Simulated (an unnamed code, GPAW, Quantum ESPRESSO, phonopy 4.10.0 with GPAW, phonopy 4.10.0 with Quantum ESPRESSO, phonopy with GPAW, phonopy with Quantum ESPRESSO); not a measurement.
# LaB6 (Pm-3m): zone-centre modes from displaced atoms

Is this structure of LaB6 (Pm-3m) stable at the zone centre, and do the programs agree?

Program: Quantum ESPRESSO 7.5. Level of theory: DFT LDA, scalar-relativistic, plane waves, JTH PAW pseudopotentials (first level). Results are calculated unless marked as measured.

Most raw output is cut from this account.

### 1. Set-up

It takes space group Pm-3m (No. 221, cubic). The conventional cell has a = 4.157 Å, b = 4.157 Å, c = 4.157 Å, α = 90.00°, β = 90.00°, γ = 90.00°. Nearest to La lie 24 B at 3.05 Å. Nearest to B lie 6 B at 1.64 to 2.51 Å and 4 La at 3.05 Å. Farther neighbours are not listed.

### 2. A first look

A cheap run with smearing and empty bands tells whether the crystal has a gap, which sets the smearing width and the k meshes later on.

This step: DFT LDA, scalar-relativistic, plane waves, PAW; PAW set soft_1 (unnamed code).

Contents of input.yaml:

```yaml
crystal:
  lattice:
    - [4.157, 0.0, 0.0]
    - [0.0, 4.157, 0.0]
    - [0.0, 0.0, 4.157]
  atoms:
    - { symbol: La, position: [0.0, 0.0, 0.0] }
    - { symbol: B, position: [0.1975, 0.5, 0.5] }
    - { symbol: B, position: [0.5, 0.1975, 0.5] }
    - { symbol: B, position: [0.8025, 0.5, 0.5] }
    - { symbol: B, position: [0.5, 0.8025, 0.5] }
    - { symbol: B, position: [0.5, 0.5, 0.1975] }
    - { symbol: B, position: [0.5, 0.5, 0.8025] }
kpoints:
  mp_grid: { grid: [4, 4, 4] }
hamiltonian:
  xc: lda
  pseudopotentials: { kind: paw, paw: { folder: soft_1 }, xc_functional: pbe }
scf:
  occupations: { method: gaussian, width: 0.1 }
output:
  forces: true
  stress: true
  eigenvalues: true
```

Launch:

```console
dft run input.yaml --threads 4 --pin off --max-ram 9216MiB --backend cpu --events-out ev --progress --plain --runs-dir out
```

Wall time 0.69 s (4 threads of Arm Neoverse V1, shared host); peak memory 0.33 GiB.

Worked out from the results:

| Quantity | Value |
| --- | --- |
| pressure | -7.851 GPa |
| volume per atom | 10.26 Å³ |
| gap on the k-mesh | 0 eV |

No gap opens on this mesh, so smearing is kept; the start stands at -7.9 GPa.

### 3. Relaxing the cell, Quantum ESPRESSO LDA

A level has its own equilibrium cell, which is sought here; levels that aren't relaxed below take the first one's cell. Plane waves with JTH PAW potentials: the basis doesn't move with the atoms and converges with the cutoff.

This step: DFT LDA, scalar-relativistic, plane waves, JTH PAW pseudopotentials (Quantum ESPRESSO 7.5).

Contents of relax.py:

```python
import os
import numpy as np
from ase.io import read, write
from ase.calculators.espresso import Espresso, EspressoProfile
from ase.constraints import FixSymmetry
from ase.optimize import BFGS
from ase.filters import FrechetCellFilter

def calculator(label):
    return Espresso(profile=EspressoProfile(command='mpirun -n 4 pw.x -nk 4', pseudo_dir=os.path.abspath('pseudo')), directory=label,
                    pseudopotentials={'La': 'La.upf', 'B': 'B.upf'}, kpts=(8, 8, 8),
                    input_data=dict(ecutwfc=54.0, ecutrho=270.0, occupations='smearing', smearing='fd', degauss=0.00735, conv_thr=1e-10,
                                    mixing_beta=0.7, electron_maxstep=200, tprnfor=True, tstress=True))

atoms = read('POSCAR')
atoms.set_constraint(FixSymmetry(atoms, symprec=1e-3))
atoms.calc = calculator('relax')
opt = BFGS(FrechetCellFilter(atoms), trajectory='relax.traj')
if not opt.run(fmax=0.002, steps=80):
    raise RuntimeError('relaxation not converged')
print('cell', atoms.cell.cellpar().round(4), 'volume per atom', round(atoms.get_volume() / len(atoms), 4))
```

Contents of POSCAR:

```
La B 
 1.0000000000000000
     4.1570000000000000    0.0000000000000000    0.0000000000000000
     0.0000000000000000    4.1570000000000000    0.0000000000000000
     0.0000000000000000    0.0000000000000000    4.1570000000000000
 La  B  
   1   6
Direct
  0.0000000000000000  0.0000000000000000  0.0000000000000000
  0.1975000000000000  0.5000000000000000  0.5000000000000000
  0.5000000000000000  0.1975000000000000  0.5000000000000000
  0.8025000000000001  0.5000000000000000  0.5000000000000000
  0.5000000000000000  0.8025000000000001  0.5000000000000000
  0.5000000000000000  0.5000000000000000  0.1975000000000000
  0.5000000000000000  0.5000000000000000  0.8025000000000001
```

Launch:

```console
python relax.py
```

The steps of the relaxation:

```
step  energy less that of the first step (eV)  largest force (eV/Å)  volume (Å³)
   1                                   0.0000                0.7503        71.84
   2                                  -0.0371                0.0878        71.62
   3                                  -0.0485                0.1332        71.32
   4                                  -0.0689                0.3651        70.52
   5                                  -0.0881                0.3692        69.48
   6                                  -0.0963                0.1417        68.86
   7                                  -0.0971                0.0181        68.84
   8                                  -0.0972                0.0002        68.88
```

```
conventional cell, symmetrised  before  after  change
                         a (Å)   4.157  4.099  -1.4 %
                         b (Å)   4.157  4.099  -1.4 %
                         c (Å)   4.157  4.099  -1.4 %
              volume (Å³/atom)   10.26   9.84  -4.1 %
```

Final coordinates:

```xyz
7
Lattice="4.0992 0.0000 0.0000 0.0000 4.0992 0.0000 0.0000 0.0000 4.0992" Properties=species:S:1:pos:R:3 pbc="T T T"
La    0.0000    0.0000    0.0000
B     0.8193    2.0496    2.0496
B     2.0496    0.8193    2.0496
B     3.2800    2.0496    2.0496
B     2.0496    3.2800    2.0496
B     2.0496    2.0496    0.8193
B     2.0496    2.0496    3.2800
```

Worked out from the results:

| Property | Result |
| --- | --- |
| volume per atom | 9.840 Å³ |

The cutoff is raised for this step, since the stress converges more slowly than the forces and a low one would shrink the cell.

### 4. Forces on displaced atoms, Quantum ESPRESSO LDA (own cell)

At the zone centre all cells move alike, so single atoms of the unit cell are moved, by 0.02 Å along the few directions that symmetry leaves unlike.

Contents of forces.py:

```python
import os
import numpy as np
from ase.io import read, write
from ase.calculators.espresso import Espresso, EspressoProfile
from glob import glob

def calculator(label):
    return Espresso(profile=EspressoProfile(command='mpirun -n 4 pw.x -nk 4', pseudo_dir=os.path.abspath('pseudo')), directory=label,
                    pseudopotentials={'La': 'La.upf', 'B': 'B.upf'}, kpts=(8, 8, 8),
                    input_data=dict(ecutwfc=40.0, ecutrho=200.0, occupations='smearing', smearing='fd', degauss=0.00735, conv_thr=1e-10,
                                    mixing_beta=0.7, electron_maxstep=200, tprnfor=True, tstress=False))

forces = []
for name in sorted(glob('POSCAR-*')):
    atoms = read(name, format='vasp')
    atoms.calc = calculator(name.replace('POSCAR', 'disp'))
    forces.append(atoms.get_forces())
    print(name, 'energy', round(atoms.get_potential_energy(), 6), 'eV  largest force', round(float(abs(forces[-1]).max()), 5), 'eV/A', flush=True)
np.save('forces.npy', np.array(forces))
```

Contents of POSCAR:

```
La B 
 1.0000000000000000
     4.0992481000000014    0.0000000000000000    0.0000000000000000
     0.0000000000000000    4.0992481000000014    0.0000000000000000
     0.0000000000000000    0.0000000000000000    4.0992481000000014
 La  B  
   1   6
Direct
  0.0000000000000000  0.0000000000000000  0.0000000000000000
  0.1998638000000000  0.5000000000000000  0.5000000000000000
  0.5000000000000000  0.1998638000000000  0.5000000000000000
  0.8001362000000000  0.5000000000000000  0.5000000000000000
  0.5000000000000000  0.8001362000000000  0.5000000000000000
  0.5000000000000000  0.5000000000000000  0.1998638000000000
  0.5000000000000000  0.5000000000000000  0.8001362000000000
```

Contents of displace.py:

```python
import phonopy
from phonopy.interface.calculator import read_crystal_structure, write_supercells_with_displacements

cell, info = read_crystal_structure('POSCAR', interface_mode='vasp')
ph = phonopy.Phonopy(cell, supercell_matrix=[1, 1, 1], primitive_matrix='P')
ph.generate_displacements(distance=0.02)
write_supercells_with_displacements('vasp', ph.supercell, ph.supercells_with_displacements)
ph.save('phonopy_disp.yaml')
print(len(ph.supercells_with_displacements), 'displaced supercells of', len(ph.supercell), 'atoms')
```

Launch:

```console
python displace.py
python forces.py
```

The largest force components lie between 0.12 and 0.55 eV/Å. The forces are taken at 40 Ry, well under the cutoff of the relaxation, so they carry a larger basis error.

### 5. Force constants by phonopy, Quantum ESPRESSO LDA (own cell)

Forces over shifts give the constants, symmetry fills in the rest, and the drift of the forces is removed so that the acoustic modes vanish at Γ.

Contents of phonons.py:

```python
import numpy as np
import phonopy

ph = phonopy.load('phonopy_disp.yaml', produce_fc=False, is_nac=False)
f = np.load('forces.npy')
ph.forces = f - f.mean(axis=1, keepdims=True)
ph.produce_force_constants()
ph.symmetrize_force_constants()
ph.run_qpoints([[0, 0, 0]])
print('THz', np.round(ph.qpoints.frequencies[0], 3))
ph.set_irreps([0, 0, 0], degeneracy_tolerance=0.05)
ph.show_irreps()
```

Launch:

```console
python phonons.py
```

Worked out from the results:

| Item | Value |
| --- | --- |
| highest optical zone-centre mode (no LO-TO term) | 1308 cm⁻¹ |
| lowest optical zone-centre mode | 194.5 cm⁻¹ |

No LO-TO term; unit eigenvectors of the mass-weighted matrix. The modes at Γ (shares of kinetic energy by element, %):

```
mode  frequency (cm⁻¹)  symmetry  La %  B %
   1               0.0       T1u    68   32
   2               0.0       T1u    68   32
   3               0.0       T1u    68   32
   4             194.5       T1u    32   68
   5             194.5       T1u    32   68
   6             194.5       T1u    32   68
   7             530.5       T2u     0  100
   8             530.5       T2u     0  100
   9             530.5       T2u     0  100
  10             576.4       T1g     0  100
  11             576.4       T1g     0  100
  12             576.4       T1g     0  100
  13             718.6       T2g     0  100
  14             718.6       T2g     0  100
  15             718.6       T2g     0  100
  16             873.3       T1u     0  100
  17             873.3       T1u     0  100
  18             873.3       T1u     0  100
  19            1153.3        Eg     0  100
  20            1153.3        Eg     0  100
  21            1307.7       A1g     0  100
```

Displacements in mode 6 (194.5 cm⁻¹), the largest set to 1:
```
La1  0.00  0.45 -0.31
B2   0.00 -0.95  0.65
B3   0.00 -1.00  0.65
B4   0.00 -0.95  0.65
B5   0.00 -1.00  0.65
B6   0.00 -0.95  0.68
B7   0.00 -0.95  0.68
```

Displacements in mode 21 (1307.7 cm⁻¹), the largest set to 1:
```
La1  0.00  0.00  0.00
B2   1.00  0.00  0.00
B3   0.00  1.00  0.00
B4  -1.00  0.00  0.00
B5   0.00 -1.00  0.00
B6   0.00  0.00  1.00
B7   0.00  0.00 -1.00
```

The lowest optical mode at Γ lies at 194 cm⁻¹.

### 6. Relaxing the cell, GPAW LDA

A level has its own equilibrium cell, which is sought here; levels that aren't relaxed below take the first one's cell. Plane waves don't move with the atoms and converge with the cutoff; the PAW setups add fixed atomic parts.

This step: DFT LDA, scalar-relativistic, plane waves, GPAW PAW setups (GPAW 26.7.0).

Contents of relax.py:

```python
import os
import numpy as np
from ase.io import read, write
from gpaw import GPAW, PW, FermiDirac
from ase.constraints import FixSymmetry
from ase.optimize import BFGS
from ase.filters import FrechetCellFilter

def calculator(label):
    return GPAW(mode=PW(850), xc='LDA', kpts={'size': (10, 10, 10), 'gamma': True}, occupations=FermiDirac(0.1),
                convergence={'forces': 1e-4, 'density': 1e-7}, maxiter=200, txt=label + '.txt')

atoms = read('POSCAR')
atoms.set_constraint(FixSymmetry(atoms, symprec=1e-3))
atoms.calc = calculator('relax')
opt = BFGS(FrechetCellFilter(atoms), trajectory='relax.traj')
if not opt.run(fmax=0.002, steps=80):
    raise RuntimeError('relaxation not converged')
print('cell', atoms.cell.cellpar().round(4), 'volume per atom', round(atoms.get_volume() / len(atoms), 4))
```

POSCAR is that of step 4.

Launch:

```console
mpirun -n 4 gpaw python relax.py
```

Little changed from the start: no atom moved by 0.005 Å and no cell edge by 0.1 %.

Numbers from this step:

- volume per atom: 9.831 Å³

Its volume is 0.1 % below that of the first level. The cutoff is raised for this step, since the stress converges more slowly than the forces and a low one would shrink the cell.

### 7. Forces on displaced atoms, GPAW LDA (own cell)

Contents of forces.py:

```python
import os
import numpy as np
from ase.io import read, write
from gpaw import GPAW, PW, FermiDirac
from glob import glob
from ase.parallel import parprint, world

def calculator(label):
    return GPAW(mode=PW(650), xc='LDA', kpts={'size': (10, 10, 10), 'gamma': True}, occupations=FermiDirac(0.1),
                convergence={'forces': 1e-4, 'density': 1e-7}, maxiter=200, txt=label + '.txt')

forces = []
for name in sorted(glob('POSCAR-*')):
    atoms = read(name, format='vasp')
    atoms.calc = calculator(name.replace('POSCAR', 'disp'))
    forces.append(atoms.get_forces())
    parprint(name, 'energy', round(atoms.get_potential_energy(), 6), 'eV  largest force', round(float(abs(forces[-1]).max()), 5), 'eV/A', flush=True)
if world.rank == 0:
    np.save('forces.npy', np.array(forces))
```

Contents of POSCAR:

```
La B 
 1.0000000000000000
     4.0978831999999974    0.0000000000000000    0.0000000000000000
     0.0000000000000000    4.0978831999999974    0.0000000000000000
     0.0000000000000000    0.0000000000000000    4.0978831999999974
 La  B  
   1   6
Direct
  0.0000000000000000  0.0000000000000000  0.0000000000000000
  0.1999291000000000  0.4999999999999999  0.4999999999999999
  0.4999999999999999  0.1999291000000000  0.4999999999999999
  0.8000709000000000  0.4999999999999999  0.4999999999999999
  0.4999999999999999  0.8000709000000000  0.4999999999999999
  0.4999999999999999  0.4999999999999999  0.1999291000000000
  0.4999999999999999  0.4999999999999999  0.8000709000000000
```

displace.py is that of step 4.

Launch:

```console
python displace.py
mpirun -n 4 gpaw python forces.py
```

Numbers from this step:

```yaml
net_force_left_over_by_displaced_cell: 0, 0, 0 eV/Å
```

The largest force components lie between 0.12 and 0.56 eV/Å. The forces are taken at 650 eV, well under the cutoff of the relaxation, so they carry a larger basis error.

### 8. Force constants by phonopy, GPAW LDA (own cell)

phonons.py is that of step 5.

Launch:

```console
python phonons.py
```

Numbers from this step:

| Property | Result |
| --- | --- |
| lowest optical zone-centre mode | 193.8 cm⁻¹ |

No LO-TO term; unit eigenvectors of the mass-weighted matrix. Modes at Γ, with each element's share of the kinetic energy:

```
mode  frequency (cm⁻¹)  symmetry  La %  B %
   1               0.0       T1u    68   32
   2               0.0       T1u    68   32
   3               0.0       T1u    68   32
   4             193.8       T1u    32   68
   5             193.8       T1u    32   68
   6             193.8       T1u    32   68
   7             531.4       T2u     0  100
   8             531.4       T2u     0  100
   9             531.4       T2u     0  100
  10             575.8       T1g     0  100
  11             575.8       T1g     0  100
  12             575.8       T1g     0  100
  13             718.8       T2g     0  100
  14             718.8       T2g     0  100
  15             718.8       T2g     0  100
  16             874.1       T1u     0  100
  17             874.1       T1u     0  100
  18             874.1       T1u     0  100
  19            1153.2        Eg     0  100
  20            1153.2        Eg     0  100
  21            1307.9       A1g     0  100
```

The highest optical mode goes from 1307.7 cm⁻¹ in the first level to 1307.9 cm⁻¹, in a cell 0.1 % smaller.

### 9. Side by side: Quantum ESPRESSO LDA JTH PAW 40 (own cell) and GPAW LDA 650 (own cell)

Modes are matched by rank at each shared wavevector, so modes of unlike symmetry can be paired where their order differs.

Numbers from this step:

```yaml
root_mean_square_difference: 0.64 cm⁻¹
largest_difference: 0.89 cm⁻¹
```

The 12 of 18 modes that differ most. Frequencies side by side:

```
q (reciprocal lattice)  mode  Quantum ESPRESSO LDA JTH PAW 40 (own cell) (cm⁻¹)  GPAW LDA 650 (own cell) (cm⁻¹)
                 0 0 0     4                                              194.5                           193.8
                 0 0 0     5                                              194.5                           193.8
                 0 0 0     6                                              194.5                           193.8
                 0 0 0     7                                              530.5                           531.4
                 0 0 0     8                                              530.5                           531.4
                 0 0 0     9                                              530.5                           531.4
                 0 0 0    10                                              576.4                           575.8
                 0 0 0    11                                              576.4                           575.8
                 0 0 0    12                                              576.4                           575.8
                 0 0 0    16                                              873.3                           874.1
                 0 0 0    17                                              873.3                           874.1
                 0 0 0    18                                              873.3                           874.1
```

The largest difference on the solved modes is 0.89 cm⁻¹, 0.068 % of the first level's highest frequency.

### 10. The ladder

Results are set side by side.

Optical modes at the zone centre, no LO-TO term. Levels:

```
                                     level  volume (Å³/atom)  highest (cm⁻¹)  median (cm⁻¹)  lowest optical (cm⁻¹)  imaginary modes
Quantum ESPRESSO LDA JTH PAW 40 (own cell)              9.84            1308          647.5                  194.5                0
                   GPAW LDA 650 (own cell)             9.831            1308          647.3                  193.8                0
```

The highest mode spans 1307.7 to 1307.9 cm⁻¹ over the rows.

### 11. Results

| Quantity | Value |
| --- | --- |
| space group after relaxation | Pm-3m |
| highest and lowest optical mode, Quantum ESPRESSO LDA JTH PAW 40 (own cell) | 1308 and 194 cm⁻¹ |
| highest and lowest optical mode, GPAW LDA 650 (own cell) | 1308 and 194 cm⁻¹ |
| highest optical zone-centre mode (no LO-TO term) (first level) | 1308 cm⁻¹ |

**Reading.** With Quantum ESPRESSO LDA the optical modes of LaB6 at the zone centre run from 194 to 1308 cm⁻¹, so it is stable at Γ. Each in its own relaxed cell, GPAW LDA 650 misses Quantum ESPRESSO LDA JTH PAW 40 by 0.049 % of its highest frequency (root mean square). The levels ran on unlike k meshes (10×10×10 and 8×8×8), which enters the differences in a metal. Where modes are paired by rank, a crossing of modes can hide larger changes than these shares show. No row of the table has an imaginary mode at the zone centre; other wavevectors were not solved. These are harmonic frequencies at zero temperature: anharmonic shifts and linewidths and thermal expansion are left out. Spin-orbit coupling is left out, which can matter for the heavy elements here. In a metal the frequencies hang on the k mesh and the smearing, most of all near Kohn anomalies. The runs are without spin polarisation, although the cell has an odd electron count or an open d or f shell, so a magnetic state was not tested. The unnamed code's run uses PAW files made for PBE under another functional. The electrons are smeared by 0.1 eV in the forces, which acts like an electron temperature; in a metal or semimetal, modes can move by several per cent with it and with the k mesh.

[Host names and launcher messages were left out of these logs when they were recorded.]

[Logs are printed without paths, hosts, clocks, repeated set-up lines and the standing remarks that a program may print on its own settings, such as how far it seeks lower states.]

[Hosts, paths, dates, database ids (printed as entryN), source tags and the programs' standing remarks are cut or masked in the printed files.]
